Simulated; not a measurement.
# Preparing LiTaF6 (R-3) as a host crystal

Before any defect goes in: LiTaF6 (R-3) at rest, and how it screens a charge.

Main program and level: unnamed code; plane-wave PAW DFT, LDA; relaxation of the host's cell and atoms, in the first sound run; inputs show where later runs differ.

## 1. Starting point

Symmetry: R-3, No. 148, trigonal system. The conventional cell has a = 5.169 Å, b = 5.169 Å, c = 13.578 Å, α = 90.00°, β = 90.00°, γ = 120.00°. Li has 6 F at 1.99 Å nearest. Ta has 6 F at 1.91 Å nearest. F has 1 Ta at 1.91 Å and 1 Li at 1.99 Å nearest. Farther neighbours and most contacts between anions are not listed.

## 2. Host cell relaxation

Lattice and positions are set free, within the symmetry that the program keeps.

File cell/input.yaml:

```yaml
crystal:
  lattice:
    - [2.5846682, 1.4922589, 4.5260014]
    - [-2.5846682, 1.4922589, 4.5260014]
    - [0.0, -2.9845177, 4.5260014]
  atoms:
    - { symbol: Li, position: [0.5, 0.5, 0.5] }
    - { symbol: Ta, position: [1.0, 0.0, 0.0] }
    - { symbol: F, position: [0.64967097, 0.24539065, 0.86097381] }
    - { symbol: F, position: [0.24539065, 0.86097381, 0.64967097] }
    - { symbol: F, position: [0.86097381, 0.64967097, 0.24539065] }
    - { symbol: F, position: [0.35032903, 0.75460935, 0.13902619] }
    - { symbol: F, position: [0.75460935, 0.13902619, 0.35032903] }
    - { symbol: F, position: [0.13902619, 0.35032903, 0.75460935] }
basis:
  ecutwfc: 420
  xc_grid: 2
hamiltonian:
  xc: lda
kpoints:
  mp_grid: { grid: [7, 7, 7] }
scf:
  occupations: { method: fixed }
  max_iter: 100
relax:
  f_tol: 0.005
  max_steps: 60
  cell: {}
output:
  forces: true
  stress: true
checkpoint:
  write: "../cell.run"
  compress: false
  write_wavefunctions: false
  write_every: 100000
```

Command:

```console
dft run input.yaml --threads 4 --pin off --max-ram 6594MiB --backend cpu --events-out ev --progress --plain --runs-dir out
```

Numbers of over 12 decimals in the logs are rounded to 6 here.

The program printed:

```text
[... repeated set-up lines and file paths are left out, and long positions are rounded to six places ...]
Engine: dft, x86_64-unknown-linux-gnu
Pseudopotentials: kind: paw
Pseudopotential: Li, paw, valence charge 3, recommended cutoff 420 eV (normal), Li.paw
Pseudopotential: Ta, paw, valence charge 13, recommended cutoff 420 eV (normal), Ta.paw
Pseudopotential: F, paw, valence charge 7, recommended cutoff 420 eV (normal), F.paw
Functional definition: SPW92
  exchange = slater_x
  correlation = pw_c
Crystal: 8 atoms, lattice volume = 104.741 Å³
Basis set: ecut = 420 eV, 2037 PW (Γ), exchange–correlation on 80×80×80 points (8 copies of the dense FFT grid, shifted against one another)
Bands: 37, of which v1, the nominal top of the filled ones, is band 29 counted from 1 (28 counted from 0)
Symmetry: 6 space group operations
Space group: R-3 (ITA 148), of the structure as read, at distance tolerance 4.7e-5 Å
k-points: 60 of 343
Non-local potential: Li, projectors of the file, l = 0: 3, l = 1: 2, l = 2: 1
Non-local potential: Ta, projectors of the file, l = 0: 3, l = 1: 2, l = 2: 2, l = 3: 1
Non-local potential: F, projectors of the file, l = 0: 2, l = 1: 2, l = 2: 1
PAW form: soft (Blöchl's): semilocal exchange-correlation on the pseudo side does not see the compensation charge
PAW frozen core: Ta, regenerated for the run's functional, and the local potential with it (the file was generated under x = pbe(κ = 0.804, μ = 0.219515), c = pbe(β = 0.066725))
PAW frozen core: F, regenerated for the run's functional, and the local potential with it (the file was generated under x = pbe(κ = 0.804, μ = 0.219515), c = pbe(β = 0.066725))
PAW one-centre angular grid: Li, 110 points (default); XC on 64 Gauss nodes
PAW one-centre angular grid: Ta, 590 points (default); XC on 64 Gauss nodes
PAW one-centre angular grid: F, 110 points (default); XC on 64 Gauss nodes
Initial density: superposition of atomic densities (neutral atoms: chi_scale 0, normalization atom), corrected by the library's trained network
Initial wavefunctions: pseudopotential atomic-orbital guess
Functional: x = slater, c = lda
SCF iter   1: F=—  HF=-14655.973781 eV  |F-HF|=—  |Δ(HF+E_count)|=         —  Δρ=2.08e-2  dr2=3.56e-1  ethr=1.77e-3  ⟨swp⟩=4.2  Hψ=8355  notcnv=0  defer=305
preconditioner: auto → Resta (q_TF=auto, 2.472 Å⁻¹)  ε∞=3.6  [insulator: Δε(μ)=6.071 eV  Ē_g=15.493 eV  n_scr=26 (ndim 8)  ℏωp=25.1 eV  f_vac=0.186  ε∞_Penn≈3.6]
SCF iter   2: F=—  HF=-14655.884297 eV  |F-HF|=—  |Δ(HF+E_count)|=   8.95e-2  Δρ=6.41e-3  dr2=2.10e-2  ethr=6.13e-4  ⟨swp⟩=2.5  Hψ=4037  notcnv=0  defer=300
SCF iter   3: F=—  HF=-14655.878337 eV  |F-HF|=—  |Δ(HF+E_count)|=   5.96e-3  Δρ=2.05e-3  dr2=2.74e-3  ethr=3.61e-5  ⟨swp⟩=2.0  Hψ=3350  notcnv=0  defer=278
automatic band count: iteration 3 solves 36 bands in place of 37: the levels show a gap, and the empty bands left out lie too high to hold charge; the band table lists the bands solved (type scf.n_extra_bands for more)
SCF iter   4: F=—  HF=-14655.877382 eV  |F-HF|=—  |Δ(HF+E_count)|=   9.55e-4  Δρ=3.39e-4  dr2=8.07e-5  ethr=4.72e-6  ⟨swp⟩=2.0  Hψ=3910  notcnv=0  defer=296
SCF iter   5: F=—  HF=-14655.877391 eV  |F-HF|=—  |Δ(HF+E_count)|=   9.16e-6  Δρ=4.66e-5  dr2=2.88e-6  ethr=1.39e-7  ⟨swp⟩=1.0  Hψ=2123  notcnv=0  defer=64
SCF iter   6: F=—  HF=-14655.877392 eV  |F-HF|=—  |Δ(HF+E_count)|=   5.39e-7  Δρ=1.63e-5  dr2=3.01e-7  ethr=4.97e-9  ⟨swp⟩=2.5  Hψ=3226  notcnv=0  defer=67
SCF iter   7: F=-14655.877392 eV  HF=-14655.877392 eV  |F-HF|=8.12e-9  |Δ(HF+E_count)|=   2.70e-7  Δρ=3.05e-6  dr2=1.42e-8  ethr=1.72e-10  ⟨swp⟩=4.0  Hψ=7074  notcnv=0
SCF 1 converged in 7 iterations: F = -14655.877392 eV  dr2 = 1.42e-8
  greatest PAW one-centre occupation: 1.000 electrons in one spin orbital (limit 2), on the Ta atom at site 1 (counted from 0), in its partial waves of l = 0
relax step   1: F+E_penalty+E_count = -14655.87739210 eV  Δ(F+E_penalty+E_count) = +0.000e0 eV  max|allowed force component| = 3.678e-1 eV/Å  Δτ_max = 0.0000 Å  P = -4.226 GPa  Ω = 104.741 Å³  (7 SCF iters, dr2 threshold 1.00e-7 eV, accepted)
[... the SCF cycles and remarks between the steps are left out from here to the last step ...]
relax step   2: F+E_penalty+E_count = -14655.93343049 eV  Δ(F+E_penalty+E_count) = -5.604e-2 eV  max|allowed force component| = 8.453e-2 eV/Å  Δτ_max = 0.0039 Å  P = -0.364 GPa  Ω = 102.060 Å³  energy of the carried Pulay correction = +1.628e-2 eV  (6 SCF iters, dr2 threshold 8.00e-7 eV, accepted)
relax step   3: F+E_penalty+E_count = -14655.94636732 eV  Δ(F+E_penalty+E_count) = -1.294e-2 eV  max|allowed force component| = 3.456e-2 eV/Å  Δτ_max = 0.0088 Å  P = -0.025 GPa  Ω = 100.849 Å³  energy of the carried Pulay correction = +2.376e-2 eV  (5 SCF iters, dr2 threshold 4.47e-7 eV, accepted)
relax step   4: F+E_penalty+E_count = -14655.94924733 eV  Δ(F+E_penalty+E_count) = -2.880e-3 eV  max|allowed force component| = 4.435e-3 eV/Å  Δτ_max = 0.0047 Å  P = +0.003 GPa  Ω = 100.479 Å³  energy of the carried Pulay correction = +2.607e-2 eV  (5 SCF iters, dr2 threshold 7.47e-8 eV, accepted)
relax step   5: F+E_penalty+E_count = -14655.94886249 eV  Δ(F+E_penalty+E_count) = +3.848e-4 eV  max|allowed force component| = 4.281e-3 eV/Å  Δτ_max = 0.0019 Å  P = -0.002 GPa  Ω = 100.547 Å³  energy of the carried Pulay correction = +2.564e-2 eV  (6 SCF iters, accepted)
relax step   6: F+E_penalty+E_count = -14655.94633609 eV  Δ(F+E_penalty+E_count) = +2.526e-3 eV  max|allowed force component| = 1.306e-3 eV/Å  Δτ_max = 0.0116 Å  P = -0.006 GPa  Ω = 100.974 Å³  energy of the carried Pulay correction = +2.299e-2 eV  (7 SCF iters, accepted)
relax step   7: F+E_penalty+E_count = -14655.92774712 eV  Δ(F+E_penalty+E_count) = +1.859e-2 eV  max|allowed force component| = 1.816e-3 eV/Å  Δτ_max = 0.0000 Å  P = -0.369 GPa  Ω = 100.974 Å³  stress off target by 3.93e-1 GPa  SCF on the basis re-selected at this cell (its energy is not comparable with the rows above)  (6 SCF iters)
relax step   8: F+E_penalty+E_count = -14655.94244565 eV  Δ(F+E_penalty+E_count) = -1.470e-2 eV  max|allowed force component| = 5.812e-3 eV/Å  Δτ_max = 0.0412 Å  P = -0.064 GPa  Ω = 98.907 Å³  energy of the carried Pulay correction = +1.225e-2 eV  (6 SCF iters, dr2 threshold 3.85e-7 eV, accepted)
relax step   9: F+E_penalty+E_count = -14655.94363799 eV  Δ(F+E_penalty+E_count) = -1.192e-3 eV  max|allowed force component| = 9.524e-3 eV/Å  Δτ_max = 0.0032 Å  P = +0.039 GPa  Ω = 98.691 Å³  energy of the carried Pulay correction = +1.347e-2 eV  (5 SCF iters, dr2 threshold 2.05e-8 eV, rejected (line search))
relax step  10: F+E_penalty+E_count = -14655.94317080 eV  Δ(F+E_penalty+E_count) = -7.252e-4 eV  max|allowed force component| = 1.246e-3 eV/Å  Δτ_max = 0.0016 Å  P = -0.015 GPa  Ω = 98.785 Å³  energy of the carried Pulay correction = +1.294e-2 eV  (7 SCF iters, accepted)
relax step  11: F+E_penalty+E_count = -14655.93106591 eV  Δ(F+E_penalty+E_count) = +1.210e-2 eV  max|allowed force component| = 1.525e-3 eV/Å  Δτ_max = 0.0000 Å  P = -0.140 GPa  Ω = 98.785 Å³  stress off target by 1.76e-1 GPa  SCF on the basis re-selected at this cell (its energy is not comparable with the rows above)  (6 SCF iters)
relax step  12: F+E_penalty+E_count = -14655.93826153 eV  Δ(F+E_penalty+E_count) = -7.196e-3 eV  max|allowed force component| = 1.145e-2 eV/Å  Δτ_max = 0.0247 Å  P = -0.101 GPa  Ω = 97.681 Å³  energy of the carried Pulay correction = +6.697e-3 eV  (6 SCF iters, dr2 threshold 7.78e-8 eV, accepted)
relax step  13: F+E_penalty+E_count = -14655.93809897 eV  Δ(F+E_penalty+E_count) = +1.626e-4 eV  max|allowed force component| = 7.228e-3 eV/Å  Δτ_max = 0.0043 Å  P = +0.068 GPa  Ω = 97.717 Å³  energy of the carried Pulay correction = +6.490e-3 eV  (5 SCF iters, dr2 threshold 3.80e-8 eV, accepted)
relax step  14: F+E_penalty+E_count = -14655.93787078 eV  Δ(F+E_penalty+E_count) = +2.282e-4 eV  max|allowed force component| = 3.990e-4 eV/Å  Δτ_max = 0.0002 Å  P = -0.001 GPa  Ω = 97.758 Å³  energy of the carried Pulay correction = +6.251e-3 eV  (4 SCF iters, dr2 threshold 1.56e-8 eV, accepted)
relax step  15: F+E_penalty+E_count = -14655.93184361 eV  Δ(F+E_penalty+E_count) = +6.027e-3 eV  max|allowed force component| = 5.058e-4 eV/Å  Δτ_max = 0.0000 Å  P = -0.035 GPa  Ω = 97.758 Å³  stress off target by 6.18e-2 GPa  SCF on the basis re-selected at this cell (its energy is not comparable with the rows above)  (5 SCF iters)
relax step  16: F+E_penalty+E_count = -14655.93369589 eV  Δ(F+E_penalty+E_count) = -1.852e-3 eV  max|allowed force component| = 9.584e-4 eV/Å  Δτ_max = 0.0055 Å  P = +0.003 GPa  Ω = 97.478 Å³  energy of the carried Pulay correction = +1.771e-3 eV  (6 SCF iters, dr2 threshold 9.55e-9 eV, accepted)
iter 1 solved again at ethr=3.04e-8 eV; its pass at ethr=3.10e-3 eV (dr2=1.76e-5 eV) is discarded
SCF iter   1: F=—  HF=-14655.931926 eV  |F-HF|=—  |Δ(HF+E_count)|=         —  Δρ=4.55e-5  dr2=2.82e-7  ethr=3.04e-8  ⟨swp⟩=3.3  Hψ=13982  notcnv=0  defer=355
SCF iter   2: F=—  HF=-14655.931930 eV  |F-HF|=—  |Δ(HF+E_count)|=   3.21e-6  Δρ=2.03e-5  dr2=7.76e-8  ethr=4.86e-10  ⟨swp⟩=2.0  Hψ=3370  notcnv=0  defer=290
SCF iter   3: F=—  HF=-14655.931930 eV  |F-HF|=—  |Δ(HF+E_count)|=   9.04e-9  Δρ=8.09e-6  dr2=9.64e-9  ethr=1.34e-10  ⟨swp⟩=2.4  Hψ=3067  notcnv=0  defer=290
SCF iter   4: F=—  HF=-14655.931930 eV  |F-HF|=—  |Δ(HF+E_count)|=   1.47e-9  Δρ=5.35e-7  dr2=1.91e-10  ethr=1.66e-11  ⟨swp⟩=2.2  Hψ=3220  notcnv=0  defer=290
SCF iter   5: F=-14655.931930 eV  HF=-14655.931930 eV  |F-HF|=1.82e-12  |Δ(HF+E_count)|=  3.64e-12  Δρ=1.04e-7  dr2=1.49e-11  ethr=1.00e-12  ⟨swp⟩=4.0  Hψ=7270  notcnv=0
SCF 17 converged in 5 iterations: F = -14655.931930 eV  dr2 = 1.49e-11
relax step  17: F+E_penalty+E_count = -14655.93192952 eV  Δ(F+E_penalty+E_count) = +1.766e-3 eV  max|allowed force component| = 9.696e-4 eV/Å  Δτ_max = 0.0000 Å  P = -0.004 GPa  Ω = 97.478 Å³  stress off target by 1.92e-2 GPa  SCF on the basis re-selected at this cell (its energy is not comparable with the rows above)  (5 SCF iters)
basis re-selected at this cell: Δ(F+E_penalty+E_count) = +1.766e-3 eV, ΔP = -0.008 GPa vs the last step (what re-selecting the basis moved, of the pressure what is left beyond the Pulay correction that the steps carried, after the strain that the cell walked [...]
SCF converged after 5 iterations
Free energy (F): -14655.931930 eV
Harris-Foulkes:  -14655.931930 eV  (|F-HF|=1.82e-12)
Internal energy: -14655.931930 eV  (E = F + TS)
E sigma→0 (E₀):  -14655.931930 eV
Fermi energy:    0.641037 eV
--- Per-component energies (eV) ---
  E_band       = -653.519716
  E_kinetic    = 1613.258865
  E_local      = -5009.813321  (includes V_loc(G=0)·N_el)
  E_nonlocal   = 441.703883
  E_hartree    = 1826.276835
  E_xc         = -691.898506
  E_vxc        = -819.072988  (∫ρ·V_xc dr)
  E_paw        = -9293.014513  (= ΣΔE_a)
  E_vpaw       = -532.161947  (= ΣTr[D̂ρ^β])
  E_aug_tail   = 0.012233  (compensation charges beyond the density's cutoff)
  E_ewald      = -3543.395819
  E_core_change = 0.938413  (= ΣΔE_core)
  E_smearing   = -0.000000  (= −TS)
  E_closure    = -0.000000  (closes the sum)
  Σ components = -14655.931930   (vs F -14655.931930, Δ=0.00e0)
--- Forces (eV/Å), atoms counted from 1 ---
  atom   1  Li     0.00000000     0.00000000     0.00000000
  atom   2  Ta     0.00000000     0.00000000     0.00000000
  atom   3  F      0.00013298    -0.00096955     0.00040290
  atom   4  F     -0.00090615     0.00036961     0.00040290
  atom   5  F      0.00077317     0.00059994     0.00040290
  atom   6  F     -0.00013298     0.00096955    -0.00040290
  atom   7  F      0.00090615    -0.00036961    -0.00040290
  atom   8  F     -0.00077317    -0.00059994    -0.00040290
  max |Σ_I F_I| component: 1.08e-18 eV/Å
--- Stress (GPa, compression-positive) ---
       -0.016310      -0.000000      -0.000000
        0.000000      -0.016310       0.000000
       -0.000000       0.000000       0.019183
  P = ⅓ Tr σ = -0.0045 GPa (-0.045 kbar)
--- Relaxed structure (13 steps of the walk, 12 accepted, 4 SCFs on fresh bases) ---
  F+E_penalty+E_count = -14655.93192952 eV   max|allowed force component| = 9.696e-4 eV/Å   (the final SCF, on the basis selected at the relaxed cell)
  cell:  # Å, volume = 97.4780 Å³
    - [2.513352, 1.451084, 4.454609]
    - [-2.513352, 1.451084, 4.454609]
    - [-6.545910761745842e-19, -2.902169, 4.454609]
  atoms:
    - { symbol: Li, position: [0.5, 0.5, 0.5] }
    - { symbol: Ta, position: [1.0, -2.220446049250313e-16, 5.551115123125783e-17] }
    - { symbol: F, position: [0.637339, 0.247068, 0.869874] }
    - { symbol: F, position: [0.247068, 0.869874, 0.637339] }
    - { symbol: F, position: [0.869874, 0.637339, 0.247068] }
    - { symbol: F, position: [0.362661, 0.752932, 0.130126] }
    - { symbol: F, position: [0.752932, 0.130126, 0.362661] }
    - { symbol: F, position: [0.130126, 0.362661, 0.752932] }
```

It took 28 s on 4 threads of Intel Xeon Platinum 8488C (Sapphire Rapids), shared host; peak memory 0.59 GiB; 1.7 min of CPU time.

Relaxation path:

| step | energy less that of the first step (eV) | largest force component (eV/Å) | pressure (GPa) | volume (Å³) |
| --- | --- | --- | --- | --- |
| 1 | 0.0000 | 0.3678 | -4.23 | 104.74 |
| 2 | -0.0560 | 0.0845 | -0.36 | 102.06 |
| 3 | -0.0690 | 0.0346 | -0.02 | 100.85 |
| 4 | -0.0719 | 0.0044 | 0.00 | 100.48 |
| 5 | -0.0715 | 0.0043 | 0.00 | 100.55 |
| 6 | -0.0689 | 0.0013 | -0.01 | 100.97 |
| 7 | -0.0504 | 0.0018 | -0.37 | 100.97 |
| 8 | -0.0651 | 0.0058 | -0.06 | 98.91 |
| 9 | -0.0662 | 0.0095 | 0.04 | 98.69 |
| 10 | -0.0658 | 0.0012 | -0.01 | 98.78 |
| 11 | -0.0537 | 0.0015 | -0.14 | 98.78 |
| 12 | -0.0609 | 0.0115 | -0.10 | 97.68 |
| 13 | -0.0607 | 0.0072 | 0.07 | 97.72 |
| 14 | -0.0605 | 0.0004 | 0.00 | 97.76 |
| 15 | -0.0545 | 0.0005 | -0.04 | 97.76 |
| 16 | -0.0563 | 0.0010 | 0.00 | 97.48 |
| 17* | -0.0545 | 0.0010 | 0.00 | 97.48 |

Relaxation steps marked * repeat the geometry before them on a plane-wave basis chosen anew for their cell, so energy and pressure can jump there. The log counts 4 steps on a newly chosen plane-wave basis, not all of them marked here; energy and pressure can jump at such steps. Relaxation step 9 was tried and not accepted.

Forces are held to the 6 operations that the run works with; a distortion that breaks them can't arise in this run.

| conventional cell, symmetrised | before | after | change |
| --- | --- | --- | --- |
| a (Å) | 5.169 | 5.027 | -2.8 % |
| b (Å) | 5.169 | 5.027 | -2.8 % |
| c (Å) | 13.578 | 13.364 | -1.6 % |
| volume (Å³/atom) | 13.09 | 12.18 | -6.9 % |

The atoms that moved most (Å, as changes of fractional coordinates times the final cell):

```csv
atom,dx,dy,dz,length
F7,0.018,-0.051,0.008,0.055
F4,-0.018,0.051,-0.008,0.055
F5,0.053,-0.010,-0.008,0.055
F8,-0.053,0.010,0.008,0.055
F6,0.035,0.041,0.008,0.055
F3,-0.035,-0.041,-0.008,0.055
```

This step gave:

```
pressure : -0.004479 GPa
```

The relaxation ends with a largest force component of 9.7e-4 eV/Å and a pressure of 0.00 GPa.

(Continued in part 2 of 2.)

[Logs are printed without paths, hosts, clocks, repeated set-up lines and the standing remarks that a program may print on its own settings, such as how far it seeks lower states.]

[Hosts, paths, dates, database ids (printed as entryN), source tags and the programs' standing remarks are cut or masked in the printed files.]

[Runs of the host that timed out are not shown.]

[For some hosts the program warned that the k-mesh of the response run may be too coarse for force constants and the static dielectric constant; such warnings are not always shown.]
